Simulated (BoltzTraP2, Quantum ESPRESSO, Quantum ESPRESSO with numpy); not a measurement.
# Carriers in GaN

Aim: where do the bands of GaN have their extrema, how heavy are electrons and holes, and what Seebeck coefficient follows?

Method: DFT PBEsol, scalar-relativistic, plane waves, PseudoDojo norm-conserving pseudopotentials, in Quantum ESPRESSO 7.5.

This is a report of a sequence of runs, with most program output left out.

## 1. The starting structure

It takes space group F-43m (No. 216, cubic). Conventional cell: a = 4.507 Å, b = 4.507 Å, c = 4.507 Å, α = 90.00°, β = 90.00°, γ = 90.00°. Nearest to Ga lie 4 N at 1.95 Å. N has 4 Ga at 1.95 Å nearest. Farther neighbours and most contacts between anions are not listed.

## 2. A first look on a coarse mesh

A cheap first run: it tells metal from semiconductor and sets the mesh and the occupations of what follows.

Input file probe.in:

```
&CONTROL
  calculation = 'scf'
  prefix      = 'x'
  outdir      = './tmp'
  pseudo_dir  = './pseudo'
  tprnfor     = .true.
  tstress     = .true.
  verbosity   = 'high'
/
&SYSTEM
  ibrav       = 0
  nat         = 2
  ntyp        = 2
  ecutwfc     = 84.0
  occupations = 'smearing'
  smearing    = 'gaussian'
  degauss     = 0.01
/
&ELECTRONS
  conv_thr         = 1.0d-07
  mixing_beta      = 0.7
  electron_maxstep = 100
/
ATOMIC_SPECIES
 Ga     69.7230  Ga.upf
 N      14.0070  N.upf
CELL_PARAMETERS angstrom
     0.000000000    2.253501000    2.253501000
     2.253501000    0.000000000    2.253501000
     2.253501000    2.253501000    0.000000000
ATOMIC_POSITIONS crystal
 Ga     0.000000000   0.000000000   0.000000000
 N      0.250000000   0.250000000   0.250000000
K_POINTS automatic
 8 8 8 0 0 0
```

On the command line:

```sh
$ OMP_NUM_THREADS=1 mpirun -n 8 pw.x -nk 8 -in probe.in > probe.out
```

Elapsed: 6.8 s, on 8 MPI ranks of AMD EPYC 7R43, shared host; peak memory 0.08 GiB.

Numbers from this step:

* free energy: -2360.0521 eV
* energy per atom: -1180.0260 eV
* volume per atom: 11.44 Å³
* pressure: -0.9130 GPa
* gap on the ground-state mesh: 1.705 eV

The cell starts near rest (-0.9 GPa), and the mesh shows a gap of 1.70 eV.

## 3. Ground state

The self-consistent density of the unstrained cell, on which its band runs build.

scf.in, as its differences from probe.in of step 2:

```diff
@@ -7,3 +7,2 @@
   tstress     = .true.
-  verbosity   = 'high'
 /
@@ -14,8 +13,7 @@
   ecutwfc     = 84.0
-  occupations = 'smearing'
-  smearing    = 'gaussian'
-  degauss     = 0.01
+  occupations = 'fixed'
+  nbnd        = 11
 /
 &ELECTRONS
-  conv_thr         = 1.0d-07
+  conv_thr         = 1.0d-12
   mixing_beta      = 0.7
@@ -34,2 +32,2 @@
 K_POINTS automatic
- 8 8 8 0 0 0
+ 10 10 10 0 0 0
```

On the command line:

```sh
$ OMP_NUM_THREADS=1 mpirun -n 8 pw.x -nk 8 -in scf.in > scf.out
```

Wall time 9 s (8 MPI ranks); peak memory 0.08 GiB.

Numbers from this step:

```yaml
free_energy: -2360.0525 eV
energy_per_atom: -1180.0263 eV
pressure: -0.931 GPa
```

At this level the gap is 1.71 eV on the k-mesh of the self-consistent run, which can miss the band edges.

## 4. Band mesh and path

A mesh of 24×24×24 points at fixed density shows where the extrema lie and feeds the interpolation.

Input file nscf.in:

```
&CONTROL
  verbosity = 'high'
  calculation = 'nscf'
  prefix      = 'x'
  outdir      = './tmp'
  pseudo_dir  = './pseudo'
/
&SYSTEM
  nbnd = 17
  ibrav       = 0
  nat         = 2
  ntyp        = 2
  ecutwfc     = 84.0
  occupations = 'fixed'
/
&ELECTRONS
  diago_full_acc = .true.
  diago_thr_init = 1.0d-9
  conv_thr         = 1.0d-12
  mixing_beta      = 0.7
  electron_maxstep = 100
/
ATOMIC_SPECIES
 Ga     69.7230  Ga.upf
 N      14.0070  N.upf
CELL_PARAMETERS angstrom
     0.000000000    2.253501000    2.253501000
     2.253501000    0.000000000    2.253501000
     2.253501000    2.253501000    0.000000000
ATOMIC_POSITIONS crystal
 Ga     0.000000000   0.000000000   0.000000000
 N      0.250000000   0.250000000   0.250000000
K_POINTS automatic
 24 24 24 0 0 0
```

On the command line:

```sh
$ OMP_NUM_THREADS=1 mpirun -n 8 pw.x -nk 8 -in nscf.in > nscf.out
```

It took 24 s on 8 MPI ranks; peak memory 0.08 GiB; 3.2 min of CPU time.

This step gave:

| Quantity | Value |
| --- | --- |
| gap on the band mesh | 1.705 eV |

## 5. Curvature at the band edges

The curvature is taken from levels at small steps around each extremum, in 13 directions and at two step lengths.

bands.in, as its differences from nscf.in of step 4:

```diff
@@ -2,3 +2,3 @@
   verbosity = 'high'
-  calculation = 'nscf'
+  calculation = 'bands'
   prefix      = 'x'
@@ -32,3 +32,12 @@
  N      0.250000000   0.250000000   0.250000000
-K_POINTS automatic
- 24 24 24 0 0 0
+K_POINTS crystal
+ 106
+   0.000000000  0.000000000  0.000000000 1
+   0.000000000  0.002869247  0.002869247 1
+   0.002869247  0.000000000  0.002869247 1
+   0.002869247  0.002869247  0.000000000 1
+   0.002028864  0.002028864  0.004057727 1
+  -0.002028864  0.002028864  0.000000000 1
+   0.002028864  0.004057727  0.002028864 1
+  -0.002028864  0.000000000  0.002028864 1
+      [... 98 more points cut here ...]
```

On the command line:

```sh
$ OMP_NUM_THREADS=1 mpirun -n 8 pw.x -nk 8 -in bands.in > bands.out
```

Wall time 6.7 s (8 MPI ranks); peak memory 0.08 GiB.

This step gave:

| Item | Value |
| --- | --- |
| gap | 1.705 eV |
| least direct gap at the extrema | 1.705 eV |

Principal masses from central differences at 0.008 and 0.03 1/Å; none where several bands meet, where no mass tensor could be fitted or where the gap at the point is too small for a parabola; 0.04 and 0.08 1/Å away from Γ, where the plane-wave count jumps with k. Band extrema:

```tsv
band	point	k1	k2	k3	valleys in the zone	degeneracy	E - E_VBM (eV)	direct gap there (eV)	m1 (m_e)	m2 (m_e)	m3 (m_e)	DOS mass of one valley (m_e)	conductivity mass (m_e)	non-parabolicity (1/eV)
conduction	Γ	0	0	0	1	1	1.705	1.705	0.154	0.154	0.154	0.154	0.154	-
valence	Γ	0	0	0	1	3	0	1.705	-	-	-	-	-	-
```

Cartesian directions of the cell. Directional masses, by row:

```tsv
band	point	branch from the edge	offset from the edge (eV)	m along 100 (m_e)	m along 010 (m_e)	m along 001 (m_e)	m along 110 (m_e)	m along 101 (m_e)	m along 011 (m_e)	m along 111 (m_e)
conduction	Γ	1	0	0.154	0.154	0.154	0.154	0.154	0.154	0.154
valence	Γ	1	0	0.871	0.871	0.871	5.26	5.26	5.26	1.96
valence	Γ	2	0	0.871	0.871	0.871	0.87	0.87	0.87	1.96
valence	Γ	3	0	0.158	0.158	0.158	0.137	0.137	0.137	0.132
```

The band alignment (eV, zero at the valence-band maximum):

```tsv
	energy (eV)
conduction Γ	1.71
valence Γ	0.00
valence Γ	0.00
valence Γ	0.00
```

The refined gap is 1.705 eV, within a few meV of the value on the ground-state mesh. The valence top is threefold here, which spin–orbit coupling would split.

## 6. Boltzmann transport at constant relaxation time

The bands are interpolated by star functions and summed on a fine mesh. With rigid bands and one relaxation time τ, the Seebeck coefficient is free of τ and the conductivities scale with it.

This step: DFT PBEsol, scalar-relativistic, plane waves, PseudoDojo norm-conserving pseudopotentials (Quantum ESPRESSO with numpy post-processing).

Numbers from this step:

```
hole density-of-states mass at 300 K     : 2.88 m_e, all valleys
electron density-of-states mass at 300 K : 0.156 m_e, all valleys; rough where light
gap used                                 : 1.705 eV
```

Rigid bands, constant relaxation time; rows that the mesh does not resolve are left out; x, y and z agree. Transport, by row, the first 40 of 44 rows:

```tsv
T (K)	doping (cm^-3, + holes)	mu - E_VBM (eV)	S x (uV/K)	sigma/tau x (1/(Ω m s))	kappa_e/tau x (W/(m K s))	S² sigma/tau x (W/(m K² s))	R_H, B along z (cm³/C)	Lorenz number (1e-8 V²/K²)	conductivity mass (m_e)	minority/majority carriers	mean S with tau ~ 1/DOS (uV/K)
300	-1.00e21	2.942	-9.6	6.24e19	4.59e14	5.72e9	-0.00616	2.45	0.452	4.70e-51	-0.3
300	-3.00e20	2.413	-14.8	2.71e19	1.99e14	5.94e9	-0.0207	2.45	0.312	1.20e-41	0.4
300	-1.00e20	2.103	-26.9	1.17e19	8.53e13	8.51e9	-0.0626	2.42	0.24	5.80e-36	-11.6
300	-3.00e19	1.903	-54.4	4.21e18	2.94e13	1.24e10	-0.209	2.33	0.201	4.50e-32	-26.5
300	-1.00e18	1.699	-258.6	1.69e17	9.54e11	1.13e10	-6.25	1.89	0.167	3.50e-27	-200.8
300	-1.00e17	1.635	-452	1.70e16	9.42e10	3.47e9	-62.7	1.85	0.166	4.20e-25	-392.4
300	1.00e17	0.1838	835.3	3.12e15	1.63e10	2.17e9	64.1	1.74	0.904	4.30e-25	793.1
300	1.00e18	0.1242	636.9	3.12e16	1.63e11	1.26e10	6.41	1.74	0.904	4.30e-27	594.8
300	3.00e18	0.0957	542.3	9.35e16	4.89e11	2.75e10	2.13	1.74	0.904	4.70e-28	500.4
300	1.00e19	0.0641	438.8	3.12e17	1.63e12	6.01e10	0.639	1.75	0.904	4.20e-29	397.4
300	3.00e19	0.0343	344.8	9.37e17	4.94e12	1.11e11	0.212	1.76	0.902	4.40e-30	304.9
300	1.00e20	-0.0015	243.4	3.13e18	1.69e13	1.86e11	0.0624	1.8	0.899	3.30e-31	207.3
300	3.00e20	-0.0432	156.3	9.37e18	5.44e13	2.29e11	0.0202	1.93	0.902	2.20e-32	124.9
300	1.00e21	-0.1182	81.9	3.02e19	1.99e14	2.03e11	0.00572	2.2	0.933	3.60e-34	56.6
600	-3.00e20	2.407	-30.4	2.70e19	3.89e14	2.49e10	-0.0208	2.4	0.314	7.20e-21	-4.4
600	-1.00e20	2.095	-53.3	1.16e19	1.60e14	3.29e10	-0.0627	2.31	0.243	9.10e-18	-20
600	-3.00e19	1.889	-102.3	4.09e18	5.25e13	4.28e10	-0.21	2.14	0.207	1.60e-15	-58
600	-1.00e19	1.776	-169.2	1.47e18	1.76e13	4.22e10	-0.629	1.99	0.191	4.30e-14	-116.8
600	-3.00e18	1.692	-260.4	4.59e17	5.22e12	3.11e10	-2.1	1.89	0.184	7.40e-13	-202.2
600	-1.00e18	1.628	-351.1	1.55e17	1.73e12	1.91e10	-6.29	1.86	0.182	7.60e-12	-290.7
600	-1.00e17	1.506	-547.6	1.56e16	1.72e11	4.67e9	-62.9	1.85	0.181	8.10e-10	-486.3
600	1.00e17	0.4232	918.8	3.05e15	3.26e10	2.58e9	59.3	1.78	0.923	8.10e-10	877.4
600	1.00e18	0.3041	720.4	3.05e16	3.26e11	1.58e10	5.93	1.78	0.923	8.10e-12	679
600	3.00e18	0.2472	625.7	9.16e16	9.77e11	3.59e10	1.98	1.78	0.923	9.00e-13	584.4
600	1.00e19	0.1846	522.1	3.05e17	3.26e12	8.32e10	0.592	1.78	0.923	8.00e-14	480.8
600	3.00e19	0.1268	427.8	9.15e17	9.81e12	1.67e11	0.197	1.79	0.924	8.80e-15	386.7
600	1.00e20	0.0611	325.3	3.04e18	3.30e13	3.22e11	0.0588	1.81	0.925	7.40e-16	284.9
600	3.00e20	-0.0054	234.3	9.09e18	1.01e14	4.99e11	0.0194	1.86	0.93	6.80e-17	195.4
600	1.00e21	-0.1008	143.5	2.97e19	3.57e14	6.11e11	0.00561	2	0.949	3.20e-18	108.8
900	-3.00e20	2.398	-45.7	2.66e19	5.65e14	5.55e10	-0.0209	2.36	0.317	8.30e-14	-8.7
900	-1.00e20	2.081	-79	1.13e19	2.24e14	7.05e10	-0.0632	2.21	0.25	1.50e-11	-33.2
900	-3.00e19	1.865	-142.3	3.92e18	7.14e13	7.94e10	-0.211	2.02	0.216	8.00e-10	-87.8
900	-1.00e19	1.735	-219.6	1.39e18	2.40e13	6.70e10	-0.634	1.92	0.203	1.30e-8	-160
900	-3.00e18	1.624	-316	4.28e17	7.18e12	4.27e10	-2.11	1.86	0.198	1.80e-7	-253.6
900	-1.00e18	1.534	-408.4	1.44e17	2.39e12	2.40e10	-6.34	1.85	0.196	1.70e-6	-345.1
900	-1.00e17	1.353	-605.7	1.44e16	2.42e11	5.30e9	-63.4	1.86	0.195	1.80e-4	-542
900	1.00e17	0.6828	968.3	2.98e15	6.07e10	2.79e9	56.5	2.26	0.947	1.80e-4	797.3
900	1.00e18	0.5042	771.8	2.97e16	4.84e11	1.77e10	5.69	1.81	0.947	1.80e-6	726.9
900	3.00e18	0.4189	677.2	8.92e16	1.45e12	4.09e10	1.9	1.8	0.947	2.00e-7	633.5
900	1.00e19	0.3253	573.5	2.97e17	4.83e12	9.78e10	0.569	1.8	0.948	1.80e-8	530
```

Mean of the diagonal. The Seebeck coefficient by p-type doping:

```tsv
p-type doping (cm^-3)	300 K (μV/K)	600 K (μV/K)	900 K (μV/K)
1.0e17	835	919	968
1.0e18	637	720	772
3.0e18	542	626	677
1.0e19	439	522	574
3.0e19	345	428	479
1.0e20	243	325	376
3.0e20	156	234	284
1.0e21	81.9	144	188
```

Density of states against energy, zero at the valence-band maximum; read off at these points:

```tsv
energy (eV)	density of states (states/eV/cell)
-1.40	1.37
-1.32	1.42
-1.20	1.36
-1.00	1.42
-0.80	0.878
-0.60	0.752
-0.40	0.544
-0.20	0.367
0.00	0.02
0.20	0
0.40	0
0.60	0
0.80	0
1.00	0
1.20	0
1.40	0
1.60	0
1.80	0.003
2.00	0.011
2.20	0.014
2.40	0.017
2.60	0.015
2.80	0.0390
3.00	0.047
3.20	0.041
```

Settings: bands on 24×24×24 points, 2526 star functions (5 a point), sums on 120×120×120; no shift of the gap.

The thermal density-of-states mass of electrons, 0.16 mₑ, agrees with 0.15 mₑ from the curvature and the valley count.

## 7. The same bands in BoltzTraP2

A public code on the same bands checks the own sums.

This step: DFT PBEsol, scalar-relativistic, plane waves, PseudoDojo norm-conserving pseudopotentials; rigid bands, constant relaxation time (BoltzTraP2 26.3.1).

On the command line:

```sh
$ btp2 -vv -n 8 interpolate -m 3 -e -0.1 -E 0.1 x.save
$ btp2 -vv -n 8 integrate interpolation.bt2 300:801:250
```

It took 9.3 s on 8 threads; peak memory 0.42 GiB; 11 s of CPU time.

Resolved: 1.6 or more steps of the interpolation mesh to the thermal or Fermi wavevector, and some 400 points in the thermal shell; interpolated between the rows of .condtens and .halltens to the stated doping; x, y and z agree. Transport, by row:

```tsv
T (K)	doping (cm^-3, + holes)	mu - E_VBM (eV)	S x (uV/K)	sigma/tau x (1/(Ω m s))	kappa_e/tau x (W/(m K s))	R_H xyz, B along z (cm³/C)	resolved by the mesh
300	-1.00e21	2.938	5	6.94e19	4.14e14	-0.00555	no
300	-3.00e20	2.41	7.4	2.46e19	2.22e14	-0.023	no
300	-1.00e20	2.103	-40.4	1.01e19	9.86e13	-0.0721	no
300	-3.00e19	1.902	-33.7	3.77e18	3.41e13	-0.234	no
300	-1.00e19	1.801	-110.5	1.41e18	1.03e13	-0.687	no
300	-1.00e18	1.698	-249.2	1.80e17	8.21e11	-5.86	no
300	1.00e18	0.1244	636.8	3.07e16	1.58e11	6.24	yes
300	1.00e19	0.0642	438.6	3.08e17	1.59e12	0.626	yes
300	3.00e19	0.0344	344.4	9.26e17	4.82e12	0.21	yes
300	1.00e20	-0.0017	242.2	3.11e18	1.66e13	0.064	yes
300	3.00e20	-0.0435	153.7	9.28e18	5.52e13	0.0211	no
300	1.00e21	-0.1194	85.2	3.01e19	2.00e14	0.00555	no
550	-1.00e21	2.937	-13.4	6.39e19	8.12e14	-0.00602	yes
550	-3.00e20	2.408	-24.8	2.69e19	3.68e14	-0.0209	no
550	-1.00e20	2.096	-50.6	1.14e19	1.54e14	-0.0637	no
550	-3.00e19	1.893	-97.6	4.07e18	5.09e13	-0.211	no
550	-1.00e19	1.781	-160.4	1.45e18	1.67e13	-0.646	no
550	-1.00e18	1.64	-333.7	1.56e17	1.66e12	-6.36	no
550	1.00e18	0.2722	709.5	3.04e16	2.99e11	6	yes
550	1.00e19	0.1626	511.4	3.04e17	3.01e12	0.6	yes
550	3.00e19	0.1095	417.1	9.13e17	9.08e12	0.2	yes
550	1.00e20	0.0488	314.7	3.04e18	3.06e13	0.0597	yes
550	3.00e20	-0.0136	224.4	9.08e18	9.46e13	0.0196	yes
550	1.00e21	-0.1055	135.9	2.98e19	3.31e14	0.00559	yes
800	-1.00e21	2.931	-23.6	6.26e19	1.21e15	-0.00613	yes
800	-3.00e20	2.401	-40.1	2.69e19	5.06e14	-0.0208	yes
800	-1.00e20	2.086	-69.9	1.14e19	2.06e14	-0.0631	no
800	-3.00e19	1.875	-131.8	3.99e18	6.53e13	-0.21	no
800	-1.00e19	1.75	-205.3	1.40e18	2.23e13	-0.64	no
800	-1.00e18	1.566	-390.1	1.46e17	2.25e12	-6.41	no
800	1.00e18	0.4354	757	2.99e16	4.28e11	5.76	yes
800	1.00e19	0.2763	558.9	2.99e17	4.32e12	0.576	yes
800	3.00e19	0.1997	464.5	8.97e17	1.30e13	0.192	yes
800	1.00e20	0.1136	361.7	2.99e18	4.35e13	0.0573	yes
800	3.00e20	0.0294	269.7	8.93e18	1.32e14	0.0189	yes
800	1.00e21	-0.0828	174.9	2.94e19	4.57e14	0.00551	yes
```

Where its mesh resolves the carriers it lies within 2 µV/K of the own sums, in the mean over directions.

## 8. Results

| Item | Value |
| --- | --- |
| gap | 1.705 eV, direct |
| valence-band maximum | Γ |
| conduction-band minimum | Γ |
| electron masses (mₑ) | 0.154, 0.154, 0.154 |
| hole masses along [100], from the top branch down (mₑ) | 0.871, 0.871, 0.158 |
| hole masses along [111], from the top branch down (mₑ) | 1.96, 1.96, 0.132 |
| Seebeck coefficient at 300 K, p-type 1e19 cm⁻³ (x, y, z) | 439, 439, 439 µV/K |

**Reading.** GaN has a direct gap of 1.71 eV at this level, from Γ to Γ, with conductivity masses of 0.15 mₑ (from the curvature) for electrons and 0.90 mₑ (thermal average) for holes. The conduction valley is nearly isotropic. The valence top is 3-fold degenerate, so holes have several branches whose masses depend on direction. Spin–orbit coupling, left out here, would split a branch off, which lowers the hole density of states and the p-type Seebeck coefficient. At 1e20 cm⁻³ and 300 K the power factor over τ is larger for holes, by a factor of 22; equal relaxation times are assumed, which favours heavy bands. BoltzTraP2 and the finer own interpolation differ by 0 µV/K in the median over 4 shared points, 1 at most. In a two-band k·p picture mₑ/m* = 1 + E_P/E_g, which gives a Kane energy of 9 eV: the mass scales with the gap, so a level that opens the gap makes the electrons heavier. Between 1e17 and 1e18 cm⁻³ the Seebeck coefficient of holes falls by 198 µV/K, the (k/e) ln 10 = 198 µV/K a decade of a non-degenerate gas. Semilocal functionals usually give gaps that are too small, and light masses that are too light along with them. Spin–orbit coupling is left out, which can shift and split bands of the heavier elements.

[Launcher and loader lines and one remark on files are left out of these logs.]

[Logs are printed without paths, hosts, clocks, repeated set-up lines and the standing remarks that a program may print on its own settings, such as how far it seeks lower states.]

[Hosts, paths, dates, database ids (printed as entryN), source tags and the programs' standing remarks are cut or masked in the printed files.]
